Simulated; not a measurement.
# SrTiO3 (Tausonite, Pm-3m): from the cell to its phonons

Aim: the vibrations of SrTiO3 (Tausonite, Pm-3m), their spectra, and whether the structure is stable.

Main program and level: unnamed code; DFT PBEsol, scalar-relativistic, plane waves, PAW.

## Step 1: Set-up

The structure is cubic, space group Pm-3m (No. 221). The conventional cell has a = 3.905 Å, b = 3.905 Å, c = 3.905 Å, α = 90.00°, β = 90.00°, γ = 90.00°. Sr has 12 O at 2.76 Å nearest. Nearest to Ti lie 6 O at 1.95 Å. Nearest to O lie 2 Ti at 1.95 Å and 4 Sr at 2.76 Å. Farther neighbours and most contacts between anions are not listed.

## Step 2: Bringing the structure to rest

The cell and atoms are relaxed, since residual forces and stress would shift the frequencies.

The input, input.yaml:

```yaml
crystal:
  lattice:
    - [3.90528, 0.0, 0.0]
    - [0.0, 3.90528, 0.0]
    - [0.0, 0.0, 3.90528]
  atoms:
    - { symbol: Sr, position: [0.5, 0.5, 0.5] }
    - { symbol: Ti, position: [0.0, 0.0, 0.0] }
    - { symbol: O, position: [0.5, 0.0, 0.0] }
    - { symbol: O, position: [0.0, 0.5, 0.0] }
    - { symbol: O, position: [0.0, 0.0, 0.5] }
kpoints:
  mp_grid: { grid: [6, 6, 6] }
hamiltonian:
  xc: pbesol
scf:
  occupations: { method: gaussian, width: 0.02 }
output:
  forces: true
  stress: true
  eigenvalues: true
  write_density: true
  write_potential: true
  elf: true
  volumetric_format: npy
relax:
  adjacent_minimum: "off"
  f_tol: 0.005
  max_steps: 80
  cell: { stress_tol: 0.05 }
```

On the command line:

```console
$ dft run input.yaml --threads 8 --pin off --max-ram 14336MiB --backend cpu --events-out ev --progress --plain --runs-dir out
```

Numbers of over 12 decimals in the logs are rounded to 6 here.

Output:

```text
Engine: dft, aarch64-unknown-linux-gnu
Pseudopotentials: kind: paw
Pseudopotential: Sr, paw, valence charge 10, recommended cutoff 420 eV (normal), Sr.paw
Pseudopotential: Ti, paw, valence charge 12, recommended cutoff 420 eV (normal), Ti.paw
Pseudopotential: O, paw, valence charge 6, recommended cutoff 420 eV (normal), O.paw
Functional definition: PBEsol
  exchange = pbesol_x
  correlation = pbesol_c
Crystal: 5 atoms, lattice volume = 59.560 Å³
Basis set: ecut = 420 eV, 1189 PW (Γ), exchange–correlation on 54×54×54 points (8 copies of the dense FFT grid, shifted against one another)
Bands: 25, of which v1, the nominal top of the filled ones, is band 20 counted from 1 (19 counted from 0)
Symmetry: 48 space group operations
Space group: Pm-3m (ITA 221), of the structure as read, at distance tolerance 3.9e-5 Å
k-points: 20 of 216
Non-local potential: Sr, projectors of the file, l = 0: 3, l = 1: 2, l = 2: 2
Non-local potential: Ti, projectors of the file, l = 0: 3, l = 1: 2, l = 2: 3, l = 3: 1
Non-local potential: O, projectors of the file, l = 0: 2, l = 1: 2, l = 2: 1
PAW form: soft (Blöchl's): semilocal exchange-correlation on the pseudo side does not see the compensation charge
PAW frozen core: Sr, regenerated for the run's functional, and the local potential with it (the file was generated under x = pbe(κ = 0.804, μ = 0.219515), c = pbe(β = 0.066725))
PAW frozen core: Ti, regenerated for the run's functional, and the local potential with it (the file was generated under x = pbe(κ = 0.804, μ = 0.219515), c = pbe(β = 0.066725))
PAW frozen core: O, regenerated for the run's functional, and the local potential with it (the file was generated under x = pbe(κ = 0.804, μ = 0.219515), c = pbe(β = 0.066725))
PAW one-centre angular grid: Sr, 110 points (default); XC on 64 Gauss nodes
PAW one-centre angular grid: Ti, 590 points (default); XC on 64 Gauss nodes
PAW one-centre angular grid: O, 110 points (default); XC on 64 Gauss nodes
Initial density: superposition of atomic densities (neutral atoms: chi_scale 0, normalization atom), corrected by the library's trained network
Initial wavefunctions: pseudopotential atomic-orbital guess
Functional: x = pbesol(κ = 0.804, μ = 0.123457), c = pbesol(β = 0.046)
SCF iter   1: F=—  HF=-7657.269082 eV  |F-HF|=—  |Δ(HF+E_count)|=         —  Δρ=1.69e-2  dr2=1.44e-1  ethr=1.77e-3  ⟨swp⟩=7.5  Hψ=2654  notcnv=0
preconditioner: auto → Resta (q_TF=auto, 2.553 Å⁻¹)  ε∞=5.7  [insulator: Δε(μ)=1.632 eV  Ē_g=12.179 eV  σ=0.020 eV  W_gap=1.00  n_scr=18 (ndim 8)  ℏωp=26.4 eV  f_vac=0.000  D(μ)=0.00/eV (n_scr^D=0)  ε∞_Penn≈5.7]
SCF iter   2: F=—  HF=-7657.240299 eV  |F-HF|=—  |Δ(HF+E_count)|=   2.88e-2  Δρ=4.28e-3  dr2=1.25e-2  ethr=3.60e-4  ⟨swp⟩=2.0  Hψ=888  notcnv=0  defer=19
SCF iter   3: F=—  HF=-7657.238374 eV  |F-HF|=—  |Δ(HF+E_count)|=   1.92e-3  Δρ=1.39e-3  dr2=1.27e-3  ethr=3.12e-5  ⟨swp⟩=2.0  Hψ=734  notcnv=0  defer=20
SCF iter   4: F=—  HF=-7657.238211 eV  |F-HF|=—  |Δ(HF+E_count)|=   1.64e-4  Δρ=1.33e-4  dr2=4.88e-6  ethr=3.16e-6  ⟨swp⟩=2.0  Hψ=725  notcnv=0  defer=20
SCF iter   5: F=—  HF=-7657.238460 eV  |F-HF|=—  |Δ(HF+E_count)|=   2.49e-4  Δρ=2.89e-5  dr2=2.93e-7  ethr=1.22e-8  ⟨swp⟩=2.0  Hψ=874  notcnv=0  defer=20
SCF iter   6: F=-7657.238460 eV  HF=-7657.238460 eV  |F-HF|=2.10e-8  |Δ(HF+E_count)|=   3.22e-7  Δρ=5.78e-6  dr2=2.17e-8  ethr=2.50e-10  ⟨swp⟩=14.3  Hψ=3925  notcnv=0
SCF 1 converged in 6 iterations: F = -7657.238460 eV  dr2 = 2.17e-8
  greatest PAW one-centre occupation: 0.999 electrons in one spin orbital (limit 2), on the Ti atom at site 1 (counted from 0), in its partial waves of l = 0
relax step   1: F+E_penalty+E_count = -7657.23846019 eV  Δ(F+E_penalty+E_count) = +0.000e0 eV  max|allowed force component| = 1.613e-29 eV/Å  Δτ_max = 0.0000 Å  P = -1.980 GPa  Ω = 59.560 Å³  (6 SCF iters, dr2 threshold 1.00e-7 eV, accepted)
Crystal: 5 atoms, lattice volume = 58.979 Å³
Initial density: handed on by an earlier stage of this run
Initial wavefunctions: those handed on with the density
iter 1 solved again at ethr=1.82e-6 eV; its pass at ethr=3.10e-3 eV (dr2=7.27e-4 eV) is discarded
SCF iter   1: F=—  HF=-7657.244481 eV  |F-HF|=—  |Δ(HF+E_count)|=         —  Δρ=1.21e-3  dr2=6.12e-4  ethr=1.82e-6  ⟨swp⟩=2.1  Hψ=2649  notcnv=0
preconditioner: auto → Resta (q_TF=auto, 2.557 Å⁻¹)  ε∞=5.6  [insulator: Δε(μ)=1.859 eV  Ē_g=12.329 eV  σ=0.020 eV  W_gap=1.00  n_scr=18 (ndim 8)  ℏωp=26.5 eV  f_vac=0.000  D(μ)=0.00/eV (n_scr^D=0)  ε∞_Penn≈5.6]
SCF iter   2: F=—  HF=-7657.244365 eV  |F-HF|=—  |Δ(HF+E_count)|=   1.17e-4  Δρ=3.74e-4  dr2=5.91e-5  ethr=1.53e-6  ⟨swp⟩=2.0  Hψ=700  notcnv=0
SCF iter   3: F=—  HF=-7657.244605 eV  |F-HF|=—  |Δ(HF+E_count)|=   2.40e-4  Δρ=1.31e-4  dr2=7.51e-6  ethr=1.48e-7  ⟨swp⟩=2.4  Hψ=719  notcnv=0
iter 4 did not close the SCF: its close was put off for the readings that it lacked (scf_convergence_deferred on its scf_iter line)
SCF iter   4: F=-7657.244606 eV  HF=-7657.244606 eV  |F-HF|=6.55e-8  |Δ(HF+E_count)|=   1.21e-6  Δρ=2.20e-5  dr2=1.34e-7  ethr=1.88e-8  ⟨swp⟩=2.5  Hψ=864  notcnv=0
iter 5 did not close the SCF: its close was put off for the readings that it lacked (scf_convergence_deferred on its scf_iter line)
SCF iter   5: F=-7657.244606 eV  HF=-7657.244606 eV  |F-HF|=2.92e-9  |Δ(HF+E_count)|=   8.91e-8  Δρ=4.28e-6  dr2=7.57e-9  ethr=3.36e-10  ⟨swp⟩=2.0  Hψ=724  notcnv=0
SCF iter   6: F=-7657.244606 eV  HF=-7657.244606 eV  |F-HF|=2.31e-10  |Δ(HF+E_count)|=   4.53e-9  Δρ=8.91e-7  dr2=4.05e-10  ethr=1.89e-11  ⟨swp⟩=6.0  Hψ=3076  notcnv=0
SCF 2 converged in 6 iterations: F = -7657.244606 eV  dr2 = 4.05e-10
relax step   2: F+E_penalty+E_count = -7657.24460608 eV  Δ(F+E_penalty+E_count) = -6.146e-3 eV  max|allowed force component| = 1.490e-30 eV/Å  Δτ_max = 0.0000 Å  P = -0.139 GPa  Ω = 58.979 Å³  energy of the carried Pulay correction = +2.274e-3 eV  (6 SCF iters, dr2 threshold 5.00e-7 eV, accepted)
Crystal: 5 atoms, lattice volume = 58.935 Å³
iter 1 solved again at ethr=9.45e-9 eV; its pass at ethr=3.10e-3 eV (dr2=3.78e-6 eV) is discarded
SCF iter   1: F=—  HF=-7657.244554 eV  |F-HF|=—  |Δ(HF+E_count)|=         —  Δρ=8.63e-5  dr2=3.05e-6  ethr=9.45e-9  ⟨swp⟩=2.0  Hψ=2600  notcnv=0
preconditioner: auto → Resta (q_TF=auto, 2.558 Å⁻¹)  ε∞=5.6  [insulator: Δε(μ)=1.851 eV  Ē_g=12.330 eV  σ=0.020 eV  W_gap=1.00  n_scr=18 (ndim 8)  ℏωp=26.5 eV  f_vac=0.000  D(μ)=0.00/eV (n_scr^D=0)  ε∞_Penn≈5.6]
SCF iter   2: F=—  HF=-7657.244796 eV  |F-HF|=—  |Δ(HF+E_count)|=   2.42e-4  Δρ=3.36e-5  dr2=4.74e-7  ethr=7.62e-9  ⟨swp⟩=2.0  Hψ=900  notcnv=0
iter 3 did not close the SCF: its close was put off for the readings that it lacked (scf_convergence_deferred on its scf_iter line)
SCF iter   3: F=-7657.244796 eV  HF=-7657.244796 eV  |F-HF|=3.37e-10  |Δ(HF+E_count)|=   3.58e-8  Δρ=9.09e-6  dr2=3.43e-8  ethr=1.18e-9  ⟨swp⟩=2.2  Hψ=684  notcnv=0
iter 4 did not close the SCF: its close was put off for the readings that it lacked (scf_convergence_deferred on its scf_iter line)
SCF iter   4: F=-7657.244796 eV  HF=-7657.244796 eV  |F-HF|=4.73e-11  |Δ(HF+E_count)|=   7.56e-9  Δρ=2.59e-6  dr2=3.68e-9  ethr=8.57e-11  ⟨swp⟩=2.4  Hψ=706  notcnv=0
iter 5 did not close the SCF: its close was put off for the readings that it lacked (scf_convergence_deferred on its scf_iter line)
SCF iter   5: F=-7657.244796 eV  HF=-7657.244796 eV  |F-HF|=2.91e-11  |Δ(HF+E_count)|=   1.25e-9  Δρ=6.63e-7  dr2=1.55e-10  ethr=9.20e-12  ⟨swp⟩=2.0  Hψ=793  notcnv=0
SCF iter   6: F=-7657.244796 eV  HF=-7657.244796 eV  |F-HF|=1.82e-12  |Δ(HF+E_count)|=  3.64e-11  Δρ=1.42e-7  dr2=1.11e-11  ethr=1.00e-12  ⟨swp⟩=5.5  Hψ=2478  notcnv=0
SCF 3 converged in 6 iterations: F = -7657.244796 eV  dr2 = 1.11e-11
relax step   3: F+E_penalty+E_count = -7657.24479588 eV  Δ(F+E_penalty+E_count) = -1.898e-4 eV  max|allowed force component| = 2.966e-30 eV/Å  Δτ_max = 0.0000 Å  P = +0.002 GPa  Ω = 58.935 Å³  energy of the carried Pulay correction = +2.445e-3 eV  (6 SCF iters, accepted)
[...]
relax step   4: F+E_penalty+E_count = -7657.24217692 eV  Δ(F+E_penalty+E_count) = +2.619e-3 eV  max|allowed force component| = 6.048e-30 eV/Å  Δτ_max = 0.0000 Å  P = -0.065 GPa  Ω = 58.935 Å³  stress off target by 6.51e-2 GPa  SCF on the basis re-selected at this cell (its energy is not comparable with the rows above)  (9 SCF iters)
[...]
relax step   5: F+E_penalty+E_count = -7657.24226109 eV  Δ(F+E_penalty+E_count) = -8.418e-5 eV  max|allowed force component| = 2.409e-29 eV/Å  Δτ_max = 0.0000 Å  P = -0.001 GPa  Ω = 58.915 Å³  energy of the carried Pulay correction = +8.006e-5 eV  (6 SCF iters, accepted)
iter 1 solved again at ethr=4.06e-7 eV; its pass at ethr=3.10e-3 eV (dr2=1.62e-4 eV) is discarded
SCF iter   1: F=—  HF=-7657.242022 eV  |F-HF|=—  |Δ(HF+E_count)|=         —  Δρ=1.52e-5  dr2=8.18e-8  ethr=4.06e-7  ⟨swp⟩=3.8  Hψ=3986  notcnv=0
eigensolver tolerance schedule: the retry pair's looser diagonalisation over-reported the residual by 1985.17 of it (diagonalisation noise at 0.35 of the residual, at the tolerance the schedule requests for it); recorded, not acted on — ethr = c·dr2/N_el stays at c = 1.0e-1
SCF iter   2: F=—  HF=-7657.242261 eV  |F-HF|=—  |Δ(HF+E_count)|=   2.39e-4  Δρ=8.42e-6  dr2=2.68e-8  ethr=2.05e-10  ⟨swp⟩=3.4  Hψ=1212  notcnv=0
SCF iter   3: F=—  HF=-7657.242261 eV  |F-HF|=—  |Δ(HF+E_count)|=   2.89e-9  Δρ=5.04e-6  dr2=9.06e-9  ethr=6.70e-11  ⟨swp⟩=1.0  Hψ=500  notcnv=0
SCF iter   4: F=—  HF=-7657.242261 eV  |F-HF|=—  |Δ(HF+E_count)|=  7.69e-10  Δρ=3.11e-6  dr2=3.42e-9  ethr=2.27e-11  ⟨swp⟩=1.0  Hψ=500  notcnv=0
SCF iter   5: F=—  HF=-7657.242261 eV  |F-HF|=—  |Δ(HF+E_count)|=  1.49e-10  Δρ=2.10e-6  dr2=1.54e-9  ethr=8.55e-12  ⟨swp⟩=1.0  Hψ=500  notcnv=0
SCF iter   6: F=—  HF=-7657.242261 eV  |F-HF|=—  |Δ(HF+E_count)|=  5.64e-11  Δρ=1.40e-6  dr2=7.07e-10  ethr=3.85e-12  ⟨swp⟩=1.0  Hψ=500  notcnv=0
SCF iter   7: F=—  HF=-7657.242261 eV  |F-HF|=—  |Δ(HF+E_count)|=  9.09e-12  Δρ=1.28e-6  dr2=5.83e-10  ethr=1.77e-12  ⟨swp⟩=1.0  Hψ=500  notcnv=0
SCF iter   8: F=—  HF=-7657.242261 eV  |F-HF|=—  |Δ(HF+E_count)|=  2.18e-11  Δρ=8.61e-7  dr2=2.61e-10  ethr=1.46e-12  ⟨swp⟩=1.0  Hψ=500  notcnv=0
SCF iter   9: F=-7657.242261 eV  HF=-7657.242261 eV  |F-HF|=1.82e-11  |Δ(HF+E_count)|=  1.64e-11  Δρ=2.61e-7  dr2=2.48e-11  ethr=1.00e-12  ⟨swp⟩=5.6  Hψ=2384  notcnv=0
SCF 6 converged in 9 iterations: F = -7657.242261 eV  dr2 = 2.48e-11
relax step   6: F+E_penalty+E_count = -7657.24226109 eV  Δ(F+E_penalty+E_count) = +1.091e-11 eV  max|allowed force component| = 2.398e-29 eV/Å  Δτ_max = 0.0000 Å  P = -0.002 GPa  Ω = 58.915 Å³  stress off target by 1.87e-3 GPa  SCF on the basis re-selected at this cell (its energy is not comparable with the rows above)  (9 SCF iters)
basis re-selected at this cell: Δ(F+E_penalty+E_count) = +1.091e-11 eV, ΔP = -0.001 GPa vs the last step (what re-selecting the basis moved, of the pressure what is left beyond the Pulay correction that the steps carried, after the strain that the cell walked since its last selection, with what the two solves' SCF thresholds leave and, on support functions, any second-order correction that the steps lacked; it is no  [...]
SCF converged after 9 iterations
Free energy (F): -7657.242261 eV
Harris-Foulkes:  -7657.242261 eV  (|F-HF|=1.82e-11)
Internal energy: -7657.242261 eV  (E = F + TS)
E sigma→0 (E₀):  -7657.242261 eV
Fermi energy:    10.929509 eV
--- Per-component energies (eV) ---
  E_band       = -202.094794
  E_kinetic    = 1046.211835
  E_local      = -2367.043441  (includes V_loc(G=0)·N_el)
  E_nonlocal   = 351.493523
  E_hartree    = 825.556367
  E_xc         = -491.039559
  E_vxc        = -569.042467  (∫ρ·V_xc dr)
  E_paw        = -4121.204945  (= ΣΔE_a)
  E_vpaw       = -314.834544  (= ΣTr[D̂ρ^β])
  E_aug_tail   = 0.007591  (compensation charges beyond the density's cutoff)
  E_ewald      = -2901.603227
  E_core_change = 0.379595  (= ΣΔE_core)
  E_smearing   = -0.000000  (= −TS)
  E_closure    = 0.000000  (closes the sum)
  Σ components = -7657.242261   (vs F -7657.242261, Δ=0.00e0)
--- Forces (eV/Å), atoms counted from 1 ---
  atom   1  Sr    -0.00000000    -0.00000000    -0.00000000
  atom   2  Ti     0.00000000    -0.00000000    -0.00000000
  atom   3  O      0.00000000    -0.00000000     0.00000000
  atom   4  O     -0.00000000    -0.00000000     0.00000000
  atom   5  O      0.00000000     0.00000000    -0.00000000
  max |Σ_I F_I| component: 4.84e-29 eV/Å
--- Stress (GPa, compression-positive) ---
       -0.001872      -0.000000       0.000000
       -0.000000      -0.001872       0.000000
        0.000000       0.000000      -0.001872
  P = ⅓ Tr σ = -0.0019 GPa (-0.019 kbar)
--- Band table (eV; the first three rows and the last of 20) ---
  k-point 0: bands = [... 16 lower, 8.7958, 9.6626, 9.6626, 9.6626, 11.8549, 11.8549, 11.8549, 14.4578, ... 1 higher]
  k-point 1: bands = [... 16 lower, 8.5560, 8.8855, 9.5089, 9.5089, 11.8978, 12.4537, 12.4537, 14.4665, ... 1 higher]
  k-point 2: bands = [... 16 lower, 7.8615, 8.1378, 9.3396, 9.3396, 11.9868, 13.4237, 13.4237, 14.4750, ... 1 higher]
  k-point 19: bands = [... 16 lower, 6.2070, 10.0041, 10.0041, 10.0041, 14.5678, 14.5678, 14.5678, 16.9415, ... 1 higher]
--- Relaxed structure (4 steps of the walk, 4 accepted, 2 SCFs on fresh bases) ---
  F+E_penalty+E_count = -7657.24226109 eV   max|allowed force component| = 2.398e-29 eV/Å   (the final SCF, on the basis selected at the relaxed cell)
  cell:  # Å, volume = 58.9155 Å³
    - [3.891137, 0, 0]
    - [0, 3.891137, 0]
    - [0, 0, 3.891137]
  atoms:
    - { symbol: Sr, position: [0.500000, 0.500000, 0.500000] }
    - { symbol: Ti, position: [0, 0, 0] }
    - { symbol: O, position: [0.500000, 0, 0] }
    - { symbol: O, position: [0, 0.500000, 0] }
    - { symbol: O, position: [0, 0, 0.500000] }
```

It took 2.6 s on 8 threads of Arm Neoverse V2, shared host; peak memory 0.41 GiB.

Step by step:

```
step  energy less that of the first step (eV)  largest force component (eV/Å)  pressure (GPa)  volume (Å³)
   1                                   0.0000                          0.0000           -1.98        59.56
   2                                  -0.0061                          0.0000           -0.14        58.98
   3                                  -0.0063                          0.0000            0.00        58.94
  4*                                  -0.0037                          0.0000           -0.07        58.94
   5                                  -0.0038                          0.0000            0.00        58.92
  6*                                  -0.0038                          0.0000            0.00        58.92
```

Relaxation steps marked * repeat the geometry before them on a plane-wave basis chosen anew for their cell, so energy and pressure can jump there.

The run keeps the 48 symmetry operations that it works with, so distortions that break them were not tested.

```
conventional cell, symmetrised  before  after  change
                         a (Å)   3.905  3.891  -0.4 %
                         b (Å)   3.905  3.891  -0.4 %
                         c (Å)   3.905  3.891  -0.4 %
              volume (Å³/atom)   11.91  11.78  -1.1 %
```

This step gave:

* pressure: -0.001872 GPa
* gap on the k-mesh: 1.851 eV
* volume per atom: 11.78 Å³
* direct gap on mesh: 2.192 eV

Valence density in the ac plane at fractional y = 0.000, with atoms of Ti and O within 0.2 Å of it. It is the smooth field of the valence electrons, not physical close to the nuclei.

Values in units of 1e0 e/Å³, 14 rows by 14 columns, each cell a mean:
```
8.7 6.8 2.8 0.8 0.9 2.5 4.9 6.0 4.3 1.7 0.7 1.1 4.1 7.6
5.1 3.6 1.3 0.5 0.5 1.2 2.4 2.9 2.1 0.9 0.5 0.6 1.9 4.1
1.4 1.0 0.4 0.2 0.3 0.5 0.7 0.8 0.6 0.4 0.2 0.3 0.6 1.1
0.9 0.7 0.4 0.2 0.2 0.2 0.2 0.2 0.2 0.2 0.2 0.2 0.5 0.7
2.1 1.5 0.7 0.3 0.1 0.1 0.1 0.1 0.1 0.1 0.2 0.4 0.9 1.7
5.3 3.8 1.4 0.5 0.2 0.1 0.1 0.0 0.1 0.1 0.2 0.6 2.1 4.3
7.2 5.3 2.0 0.6 0.2 0.1 0.0 0.0 0.0 0.1 0.2 0.8 2.9 6.0
6.0 4.3 1.6 0.5 0.2 0.1 0.0 0.0 0.1 0.1 0.2 0.7 2.4 4.9
3.1 2.2 0.9 0.3 0.1 0.1 0.1 0.1 0.1 0.1 0.2 0.5 1.2 2.5
1.1 0.8 0.4 0.2 0.1 0.1 0.2 0.2 0.2 0.1 0.2 0.3 0.5 0.9
1.0 0.7 0.4 0.2 0.2 0.3 0.5 0.6 0.5 0.3 0.2 0.2 0.5 0.8
3.5 2.4 0.9 0.4 0.4 0.9 1.6 2.0 1.4 0.7 0.4 0.4 1.3 2.8
8.1 6.2 2.4 0.7 0.8 2.2 4.3 5.3 3.8 1.5 0.7 1.0 3.6 6.8
9.7 8.1 3.5 1.0 1.1 3.1 6.0 7.2 5.3 2.1 0.9 1.4 5.1 8.7
```
Columns run along a (3.9 Å), rows up along c (3.9 Å). Atoms in or near the plane, at fractional coordinates: Ti at (0.00, 0.00), O at (0.50, 0.00), O at (0.00, 0.50).

ELF in the ac plane at fractional y = 0.000, with atoms of Ti and O within 0.2 Å of it. It is the smooth field of the valence electrons, not physical close to the nuclei.

Values, 14 rows by 14 columns, each cell a mean:
```
0.25 0.50 0.54 0.24 0.54 0.80 0.67 0.54 0.72 0.77 0.39 0.30 0.60 0.42
0.61 0.59 0.35 0.15 0.46 0.79 0.80 0.78 0.81 0.72 0.33 0.17 0.46 0.60
0.35 0.27 0.13 0.09 0.27 0.58 0.72 0.75 0.70 0.49 0.19 0.09 0.17 0.30
0.41 0.38 0.29 0.15 0.12 0.25 0.42 0.48 0.38 0.19 0.11 0.19 0.33 0.39
0.78 0.77 0.66 0.40 0.14 0.08 0.12 0.14 0.11 0.08 0.19 0.49 0.72 0.77
0.63 0.75 0.80 0.63 0.28 0.06 0.03 0.03 0.03 0.11 0.38 0.70 0.81 0.72
0.33 0.62 0.80 0.70 0.37 0.08 0.03 0.02 0.03 0.14 0.48 0.75 0.78 0.54
0.55 0.72 0.80 0.66 0.31 0.07 0.03 0.03 0.03 0.12 0.42 0.72 0.80 0.67
0.79 0.81 0.74 0.49 0.18 0.06 0.07 0.08 0.06 0.08 0.25 0.58 0.79 0.80
0.56 0.52 0.40 0.21 0.11 0.18 0.31 0.37 0.28 0.14 0.12 0.27 0.46 0.54
0.28 0.22 0.12 0.09 0.21 0.49 0.66 0.70 0.63 0.40 0.15 0.09 0.15 0.24
0.58 0.51 0.26 0.12 0.40 0.74 0.80 0.80 0.80 0.66 0.29 0.13 0.35 0.54
0.37 0.55 0.51 0.22 0.52 0.81 0.72 0.62 0.75 0.77 0.38 0.27 0.59 0.50
0.06 0.37 0.58 0.28 0.56 0.79 0.55 0.33 0.63 0.78 0.41 0.35 0.61 0.25
```
Columns run along a (3.9 Å), rows up along c (3.9 Å). Atoms in or near the plane, at fractional coordinates: Ti at (0.00, 0.00), O at (0.50, 0.00), O at (0.00, 0.50).

Electrostatic potential energy in the ac plane at fractional y = 0.000, with atoms of Ti and O within 0.2 Å of it. With pseudopotentials it is smooth inside the atoms' cores, unlike the true potential.

Values in eV, 14 rows by 14 columns, each cell a mean:
```
-29 -28 -20  -4   5 -14 -31 -34 -28  -7   4  -9 -24 -28
-25 -23 -12   2   9   2 -13 -19 -10   6   8  -2 -17 -24
-11  -8   1   8  12  13  11   9  11  13  11   7  -2  -9
  3   5   9  12  14  14  14  14  14  14  13  11   8   4
-12  -4  10  13  14  14  14  14  14  15  14  13   6  -7
-32 -25  -1  13  15  14  14  14  14  14  14  11 -10 -28
-36 -32  -9  12  14  14  14  13  14  14  14   9 -19 -34
-34 -28  -4  13  15  14  14  14  14  14  14  11 -13 -31
-20 -11   7  14  14  14  14  14  14  14  14  13   2 -14
  2   6  10  13  14  14  15  14  15  14  14  12   9   5
 -6  -3   4  10  13  14  13  12  13  13  12   8   2  -4
-22 -19  -8   4  10   7  -4  -9  -1  10   9   1 -12 -20
-28 -27 -19  -3   6 -11 -28 -32 -25  -4   5  -8 -23 -28
-30 -28 -22  -6   2 -20 -34 -36 -32 -12   3 -11 -25 -29
```
Columns run along a (3.9 Å; values clipped at the 3rd and 97th percentile), rows up along c (3.9 Å). Atoms in or near the plane, at fractional coordinates: Ti at (0.00, 0.00), O at (0.50, 0.00), O at (0.00, 0.50).

In this step the volume went from 11.91 to 11.78 Å³/atom.

(Continued in part 2 of 2.)

[Logs are printed without paths, hosts, clocks, repeated set-up lines and the standing remarks that a program may print on its own settings, such as how far it seeks lower states.]

[Hosts, paths, dates, database ids (printed as entryN), source tags and the programs' standing remarks are cut or masked in the printed files.]
